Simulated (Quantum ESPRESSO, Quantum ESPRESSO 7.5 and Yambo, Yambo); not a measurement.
## NaHO (R3m): Bethe-Salpeter spectra with Yambo

Aim: the absorption spectrum of NaHO (R3m) with electron-hole interaction, and what each part of the kernel does.

Calculated with Quantum ESPRESSO 7.5 and Yambo 5.3.0; PBEsol and many-body steps on it, plane waves.

This is a report of a sequence of runs, with most program output left out.

### Step 1. Starting point

It takes space group R3m (No. 160, trigonal). The conventional cell has a = 3.811 Å, b = 3.811 Å, c = 7.622 Å, α = 90.00°, β = 90.00°, γ = 120.00°. Na has 3 H at 2.26 Å and 6 O at 2.44 to 2.65 Å nearest. Nearest to H lie 1 O at 0.97 Å and 3 Na at 2.26 Å. Nearest to O lie 1 H at 0.97 Å and 6 Na at 2.44 to 2.65 Å. Farther neighbours and most contacts between anions are not listed.

Coordinates:

```cif
data_structure
_symmetry_space_group_name_H-M 'P 1'
_symmetry_Int_Tables_number 1
_cell_length_a 3.3610
_cell_length_b 3.3610
_cell_length_c 3.3610
_cell_angle_alpha 69.082
_cell_angle_beta 69.082
_cell_angle_gamma 69.082
_cell_volume 31.96
loop_
_atom_site_label
_atom_site_type_symbol
_atom_site_fract_x
_atom_site_fract_y
_atom_site_fract_z
_atom_site_occupancy
Na1 Na 0.01403 0.01403 0.01403 1
H2 H 0.61331 0.61331 0.61331 1
O3 O 0.48587 0.48587 0.48587 1
```

The cell and positions are those that the Materials Project relaxed with its own functionals (PBE, PBE+U or r2SCAN), kept fixed.

### Step 2. Empty states on the mesh, 4×4×4 mesh, 80 bands

This step: Quantum ESPRESSO 7.5; DFT, PBEsol, plane waves, norm-conserving pseudopotentials.

The sums over transitions need many empty states on a uniform mesh; this step solves for them.

File pw.in:

```
&control
  calculation = 'nscf'
  prefix = 'x'
  outdir = 'o'
  pseudo_dir = 'pseudo'
/
&system
  ibrav = 0
  nat = 3
  ntyp = 3
  ecutwfc = 76.0
  nbnd = 80
  force_symmorphic = .true.
/
&electrons
  conv_thr = 1e-9
  electron_maxstep = 80
  diago_full_acc = .true.
  diago_thr_init = 5e-6
/
ATOMIC_SPECIES
  Na 22.99 Na.upf
  H 1.008 H.upf
  O 15.999 O.upf
CELL_PARAMETERS angstrom
  1.9056533842 1.1002294943 2.5405123348
  -1.9056533842 1.1002294943 2.5405123348
  -0.0000000000 -2.2004589887 2.5405123348
ATOMIC_POSITIONS crystal
  Na 0.0140300000 0.0140300000 0.0140300000
  H 0.6133060000 0.6133060000 0.6133060000
  O 0.4858690000 0.4858690000 0.4858690000
K_POINTS automatic
  4 4 4 0 0 0
```

Command:

```bash
$ OMP_NUM_THREADS=1 mpirun -n 4 pw.x -nk 4 -in pw.in > pw.out
```

Elapsed: 5.2 s, on 4 MPI ranks of Arm Neoverse V1, shared host; peak memory 0.23 GiB.

This step gave:

| Quantity | Value |
| --- | --- |
| gap | 3.199 eV |
| k of the valence top | 0, 0, 0 |
| k of the conduction bottom | 0, 0, 0 |
| least direct gap | 3.199 eV |
| k points computed | 13 |
| lowest point of the top converged band, above the valence top | 91.1376 eV |

On this mesh the gap is 3.199 eV.

The density comes from a self-consistent run that is not shown.

### Step 3. Conversion and set-up

This step: Yambo 5.3.0; conversion and set-up on PBEsol, plane waves, norm-conserving pseudopotentials.

The states are converted to the many-body program's format and the q mesh is built.

Command:

```bash
$ (cd o/x.save; p2y > p2y.log; mv SAVE ../..); yambo > setup.log
```

### Step 4. Screening and self-energy, 4×4×4 mesh, 80 bands, screening to 129.3 eV

G0W0 replaces the xc potential by the self-energy, built once from these orbitals. Only a window of levels is corrected, while the sums run over the empty bands that the input names.

This step: G0W0 on PBEsol, plane waves, norm-conserving pseudopotentials.

File gw1.in:

```
HF_and_locXC
gw0
dyson
ppa
em1d
rim_cut
RandQpts= 1000000
RandGvec= 1 RL
EXXRLvcs= 76 Ry
VXCRLvcs= 304 Ry
Chimod= "HARTREE"
% BndsRnXp
 1 | 80 |
%
NGsBlkXp= 9.5 Ry
% LongDrXp
 1 | 1 | 1 |
%
% GbndRnge
 1 | 80 |
%
DysSolver= "n"
ExtendOut
PPAPntXp= 27.21138 eV
% QPkrange
 1 | 13 | 7 | 12 |
%
```

Command:

```bash
$ OMP_NUM_THREADS=1 mpirun -n 4 yambo -F gw1.in -J gw1 -C gw1 > gw1.log
```

This step gave:

```yaml
g0w0_gap_on_the_mesh: 5.921 eV
starting_gap_on_the_mesh: 3.199 eV
k_of_the_valence_top: 0, 0, 0
k_of_the_conduction_bottom: 0, 0, 0
least_direct_g0w0_gap_on_the_computed_points: 5.921 eV
```

The gap on the mesh goes from 3.20 eV to 5.92 eV, a correction of +2.72 eV.

The gap opens by 2.722 eV; the next steps shift the empty bands rigidly by 2.722 eV.

### Step 5. Excitons

Light makes an electron and a hole together. The Bethe-Salpeter equation adds their screened attraction and their exchange, in a window of bands around the gap.

This step: Bethe-Salpeter equation on PBEsol with a scissors shift, plane waves, norm-conserving pseudopotentials.

File bse3.in:

```
optics
bss
bse
em1s
dipoles
rim_cut
RandQpts= 1000000
RandGvec= 1 RL
Chimod= "HARTREE"
BSKmod= "SEX"
BSEmod= "resonant"
BSSmod= "d"
BSENGexx= 30 Ry
BSENGBlk= 6 Ry
% BSEQptR
 1 | 1 |
%
% BSEBands
 6 | 12 |
%
% BEnRange
 0 | 11 | eV
%
% BDmRange
 0.1 | 0.1 | eV
%
BEnSteps= 111
% BLongDir
 1 | 0 | 0 |
%
% BndsRnXs
 1 | 41 |
%
NGsBlkXs= 6 Ry
% LongDrXs
 1 | 1 | 1 |
%
% KfnQP_E
 2.722 | 1.0 | 1.0 |
%
WRbsWF
```

Command:

```bash
$ OMP_NUM_THREADS=1 mpirun -n 4 yambo -F bse3.in -J bse3 -C bse3 > bse3.log
```

Numbers from this step:

```yaml
transitions_in_the_window: 768
direct_gap_of_the_transition_levels: 5.921 eV
lowest_state: 4.618 eV
first_strong_exciton_over_a_fiftieth_of_the_strongest_listed: 4.618 eV
binding_of_the_lowest_state_below_the_direct_gap: 1.303 eV
coulomb_term_of_one_mesh_cell: 1.342 eV
```

The binding is 0.97 times the screened Coulomb term of one mesh cell (1.34 eV), so it is not shown settled.

The lowest state lies at 4.618 eV, 1.303 eV under the direct gap.

Lines within 3 meV are set at the lowest of them, and the highest group, which the list may cut short, is left out. Lines of the exciton spectrum (strongest = 100):

```
position (eV)  lines merged  strength, relative
        4.618             2                  93
        5.996             2                 100
        6.263             1                 0.0
        6.388             2                 0.3
        6.474             1                 0.0
        6.874             2                 0.0
        6.968             2                  15
        7.182             1                 0.0
        7.235             1                 0.0
        7.285             2                 0.7
        7.303             2                  14
        7.419             1                 0.0
        7.523             1                 0.0
        7.551             2                 8.0
```

The ε₂ has structure finer than the step of the table below, so its rows give means over 0.25 eV, whole bins alone (the curve runs from 0 to 11 eV). Peaks (eV: height): BSE 4.600: 7.59, 6.000: 8.41, 8.500: 5.06, 10.100: 1.99, 10.900: 2.54; no electron-hole interaction 5.900: 2.68, 7.600: 4.13, 8.600: 2.39, 9.100: 1.90, 9.400: 1.58, 10.400: 4.31.

Field along x; broadening 0.1 eV; transition window only. Limits: finite bands, cutoff and mesh; coarse k mesh; exciton not shown settled in the k mesh. Table of ε₂ by photon energy; means over each step:

```
photon energy (eV)     BSE  no electron-hole interaction
              0.25  0.0104                       0.00498
              0.50  0.0113                       0.00528
              0.75  0.0125                       0.00561
              1.00  0.0138                       0.00597
              1.25  0.0153                       0.00638
              1.50  0.0172                       0.00683
              1.75  0.0195                       0.00735
              2.00  0.0224                       0.00793
              2.25  0.0261                       0.00860
              2.50  0.0310                       0.00937
              2.75  0.0376                        0.0103
              3.00  0.0471                        0.0114
              3.25  0.0616                        0.0127
              3.50  0.0860                        0.0143
              3.75   0.132                        0.0163
              4.00   0.246                        0.0190
              4.25   0.677                        0.0226
              4.50    3.84                        0.0279
              4.75    3.59                        0.0363
              5.00   0.704                        0.0513
              5.25   0.379                        0.0844
              5.50   0.493                         0.196
              5.75    1.72                          1.02
              6.00    5.67                          1.62
              6.25    1.64                         0.336
              6.50   0.510                         0.150
              6.75   0.579                         0.137
              7.00    1.16                         0.200
              7.25    1.21                         0.532
              7.50    1.13                          2.58
              7.75   0.895                          1.61
              8.00   0.743                         0.494
              8.25    1.48                          1.03
              8.50    3.57                          2.27
              8.75    2.13                          1.95
              9.00    1.64                          1.39
              9.25    1.08                          1.33
              9.50   0.968                          1.15
              9.75    1.14                         0.426
             10.00    1.61                         0.552
             10.25    1.49                          2.34
             10.50    1.12                          2.75
             10.75    1.40                         0.871
```

### Step 6. Levels from G0W0

This step: Bethe-Salpeter equation on PBEsol with G0W0 levels, plane waves, norm-conserving pseudopotentials.

File bse4.in:

```
optics
bss
bse
em1s
dipoles
rim_cut
RandQpts= 1000000
RandGvec= 1 RL
Chimod= "HARTREE"
BSKmod= "SEX"
BSEmod= "resonant"
BSSmod= "d"
BSENGexx= 30 Ry
BSENGBlk= 6 Ry
% BSEQptR
 1 | 1 |
%
% BSEBands
 7 | 12 |
%
% BEnRange
 0 | 9 | eV
%
% BDmRange
 0.1 | 0.1 | eV
%
BEnSteps= 181
% BLongDir
 1 | 0 | 0 |
%
% BndsRnXs
 1 | 41 |
%
NGsBlkXs= 6 Ry
% LongDrXs
 1 | 1 | 1 |
%
KfnQPdb= "E < ./gw1/ndb.QP"
WRbsWF
```

Command:

```bash
$ OMP_NUM_THREADS=1 mpirun -n 4 yambo -F bse4.in -J bse4,bse3_W -C bse4 > bse4.log
```

This step gave:

| Quantity | Value |
| --- | --- |
| transitions in the window | 512 |
| direct gap of the transition levels | 5.921 eV |
| lowest state | 4.647 eV |
| first strong exciton (over a fiftieth of the strongest listed) | 4.647 eV |
| binding of the lowest state below the direct gap | 1.274 eV |
| Coulomb term of one mesh cell | 1.342 eV |

The binding is 0.95 times the screened Coulomb term of one mesh cell (1.34 eV), so it is not shown settled.

The lowest state lies at 4.647 eV, 1.274 eV under the direct gap.

The ε₂ has structure finer than the step of the table below, so its rows give means over 0.25 eV, whole bins alone (the curve runs from 0 to 9 eV). Peaks (eV: height): BSE 4.650: 6.77, 6.250: 8.45, 7.350: 1.61; no electron-hole interaction 5.900: 2.68, 7.800: 4.38, 8.750: 2.44.

Field along x; broadening 0.1 eV; transition window only. Limits: finite bands, cutoff and mesh; coarse k mesh; exciton not shown settled in the k mesh. ε₂ against photon energy; means over each step:

```
photon energy (eV)      BSE  no electron-hole interaction
              0.25  0.00903                       0.00442
              0.50  0.00986                       0.00468
              0.75   0.0108                       0.00497
              1.00   0.0119                       0.00530
              1.25   0.0133                       0.00566
              1.50   0.0148                       0.00607
              1.75   0.0168                       0.00652
              2.00   0.0192                       0.00705
              2.25   0.0223                       0.00765
              2.50   0.0263                       0.00834
              2.75   0.0318                       0.00916
              3.00   0.0395                        0.0101
              3.25   0.0512                        0.0113
              3.50   0.0705                        0.0128
              3.75    0.107                        0.0147
              4.00    0.190                        0.0171
              4.25    0.480                        0.0205
              4.50     2.78                        0.0255
              4.75     3.68                        0.0334
              5.00    0.641                        0.0477
              5.25    0.291                        0.0795
              5.50    0.263                         0.183
              5.75    0.413                         0.955
              6.00     1.35                          1.70
              6.25     6.15                         0.306
              6.50     1.90                         0.129
              6.75    0.516                         0.102
              7.00    0.421                         0.118
              7.25     1.15                         0.193
              7.50     1.04                         0.559
              7.75     1.00                          2.90
              8.00     1.16                          1.25
              8.25    0.778                         0.382
              8.50    0.484                         0.549
              8.75     1.16                          1.87
```

### Step 7. Triplet (no exchange term)

This step: Bethe-Salpeter equation on PBEsol with a scissors shift, plane waves, norm-conserving pseudopotentials.

bse5.in, as its differences from bse4.in of step 6:

```diff
@@ -12,3 +12,3 @@
 BSSmod= "d"
-BSENGexx= 30 Ry
+BSENGexx= 1 RL
 BSENGBlk= 6 Ry
@@ -37,3 +37,5 @@
 %
-KfnQPdb= "E < ./gw1/ndb.QP"
+% KfnQP_E
+ 2.722 | 1.0 | 1.0 |
+%
 WRbsWF
```

Command:

```bash
$ OMP_NUM_THREADS=1 mpirun -n 4 yambo -F bse5.in -J bse5,bse3_W -C bse5 > bse5.log
```

The lowest triplet lies at 4.496 eV; without spin-orbit coupling triplets are dark, so no spectrum is read.

### Step 8. Beyond Tamm-Dancoff

bse6.in, as its differences from bse5.in of step 7:

```diff
@@ -10,5 +10,5 @@
 BSKmod= "SEX"
-BSEmod= "resonant"
+BSEmod= "coupling"
 BSSmod= "d"
-BSENGexx= 1 RL
+BSENGexx= 30 Ry
 BSENGBlk= 6 Ry
```

Command:

```bash
$ OMP_NUM_THREADS=1 mpirun -n 4 yambo -F bse6.in -J bse6,bse3_W -C bse6 > bse6.log
```

Numbers from this step:

* transitions in the window: 512
* direct gap of the transition levels: 5.921 eV
* lowest state: 4.613 eV
* first strong exciton (over a fiftieth of the strongest listed): 4.613 eV
* binding of the lowest state below the direct gap: 1.308 eV
* Coulomb term of one mesh cell: 1.342 eV

The binding is 0.97 times the screened Coulomb term of one mesh cell (1.34 eV), so it is not shown settled.

The lowest state lies at 4.613 eV, 1.308 eV under the direct gap.

### Step 9. Finite momentum (q 2)

bse7.in, as its differences from bse6.in of step 8:

```diff
@@ -10,3 +10,3 @@
 BSKmod= "SEX"
-BSEmod= "coupling"
+BSEmod= "resonant"
 BSSmod= "d"
@@ -15,3 +15,3 @@
 % BSEQptR
- 1 | 1 |
+ 2 | 2 |
 %
```

Command:

```bash
$ OMP_NUM_THREADS=1 mpirun -n 4 yambo -F bse7.in -J bse7,bse3_W -C bse7 > bse7.log
```

Numbers from this step:

```yaml
transitions_in_the_window: 512
lowest_state: 4.662 eV
first_strong_exciton_over_a_fiftieth_of_the_strongest_listed: 5.374 eV
```

The lowest state lies at 4.662 eV.

The ε₂ has structure finer than the step of the table below, so its rows give means over 0.25 eV, whole bins alone (the curve runs from 0 to 9 eV). Peaks (eV: height): BSE 5.350: 4.57, 6.200: 2.47, 7.550: 1.58, 7.900: 1.46, 8.450: 2.71, 8.900: 2.23; no electron-hole interaction 6.800: 0.743, 7.550: 0.784, 7.900: 1.70, 8.300: 1.32, 8.700: 1.27.

Longitudinal response along q; broadening 0.1 eV; transition window only; momentum transfer q number 2. Limits: finite bands, cutoff and mesh; coarse k mesh; exciton not shown settled in the k mesh. ε₂ against photon energy; means over each step:

```
photon energy (eV)      BSE  no electron-hole interaction
              0.25  0.00571                       0.00305
              0.50  0.00616                       0.00321
              0.75  0.00666                       0.00339
              1.00  0.00723                       0.00358
              1.25  0.00789                       0.00379
              1.50  0.00866                       0.00402
              1.75  0.00956                       0.00427
              2.00   0.0106                       0.00455
              2.25   0.0119                       0.00486
              2.50   0.0135                       0.00520
              2.75   0.0154                       0.00559
              3.00   0.0179                       0.00603
              3.25   0.0211                       0.00653
              3.50   0.0255                       0.00711
              3.75   0.0317                       0.00778
              4.00   0.0410                       0.00856
              4.25   0.0565                       0.00950
              4.50   0.0854                        0.0106
              4.75    0.153                        0.0120
              5.00    0.396                        0.0138
              5.25     2.33                        0.0161
              5.50     2.34                        0.0194
              5.75    0.514                        0.0242
              6.00    0.737                        0.0325
              6.25     1.83                        0.0507
              6.50     1.18                         0.123
              6.75    0.685                         0.520
              7.00    0.731                         0.242
              7.25    0.631                         0.203
              7.50     1.32                         0.614
              7.75     1.05                         0.819
              8.00     1.06                          1.29
              8.25     1.37                          1.07
              8.50     2.18                          1.06
              8.75     1.53                          1.10
```

### Step 10. Finite momentum (q 3)

bse8.in, as its differences from bse7.in of step 9:

```diff
@@ -15,3 +15,3 @@
 % BSEQptR
- 2 | 2 |
+ 3 | 3 |
 %
```

Command:

```bash
$ OMP_NUM_THREADS=1 mpirun -n 4 yambo -F bse8.in -J bse8,bse3_W -C bse8 > bse8.log
```

Numbers from this step:

- transitions in the window: 512
- lowest state: 4.703 eV
- first strong exciton (over a fiftieth of the strongest listed): 5.835 eV

The lowest state lies at 4.703 eV.

The ε₂ has structure finer than the step of the table below, so its rows give means over 0.25 eV, whole bins alone (the curve runs from 0 to 9 eV). Peaks (eV: height): BSE 5.850: 1.19, 6.700: 0.990, 7.250: 0.993, 8.150: 1.48, 8.700: 0.742; no electron-hole interaction 8.600: 0.858.

Longitudinal response along q; broadening 0.1 eV; transition window only; momentum transfer q number 3. Limits: finite bands, cutoff and mesh; coarse k mesh; exciton not shown settled in the k mesh. The ε₂ by photon energy; means over each step:

```
photon energy (eV)      BSE  no electron-hole interaction
              0.25  0.00248                       0.00158
              0.50  0.00263                       0.00165
              0.75  0.00281                       0.00173
              1.00  0.00300                       0.00182
              1.25  0.00322                       0.00191
              1.50  0.00346                       0.00201
              1.75  0.00374                       0.00212
              2.00  0.00406                       0.00224
              2.25  0.00442                       0.00237
              2.50  0.00485                       0.00251
              2.75  0.00535                       0.00267
              3.00  0.00595                       0.00284
              3.25  0.00668                       0.00304
              3.50  0.00759                       0.00325
              3.75  0.00875                       0.00349
              4.00   0.0103                       0.00377
              4.25   0.0124                       0.00408
              4.50   0.0154                       0.00444
              4.75   0.0203                       0.00485
              5.00   0.0293                       0.00534
              5.25   0.0503                       0.00592
              5.50    0.131                       0.00663
              5.75    0.724                       0.00752
              6.00    0.460                       0.00866
              6.25    0.147                        0.0102
              6.50    0.328                        0.0126
              6.75    0.684                        0.0173
              7.00    0.302                        0.0354
              7.25    0.777                        0.0931
              7.50    0.466                        0.0464
              7.75    0.469                        0.0640
              8.00    0.993                         0.153
              8.25     1.12                         0.307
              8.50    0.572                         0.681
              8.75    0.657                         0.407
```

(Part 1 of 2 ends here.)

[Paths, hosts, dates, memory and timing lines, banners, echoed tables and standing remarks are left out of the program output.]

[Logs are printed without paths, hosts, clocks, repeated set-up lines and the standing remarks that a program may print on its own settings, such as how far it seeks lower states.]

[Runs of the session that timed out or met a known fault of the program may be left out.]

[Hosts, paths, dates, database ids (printed as entryN), source tags and the programs' standing remarks are cut or masked in the printed files.]
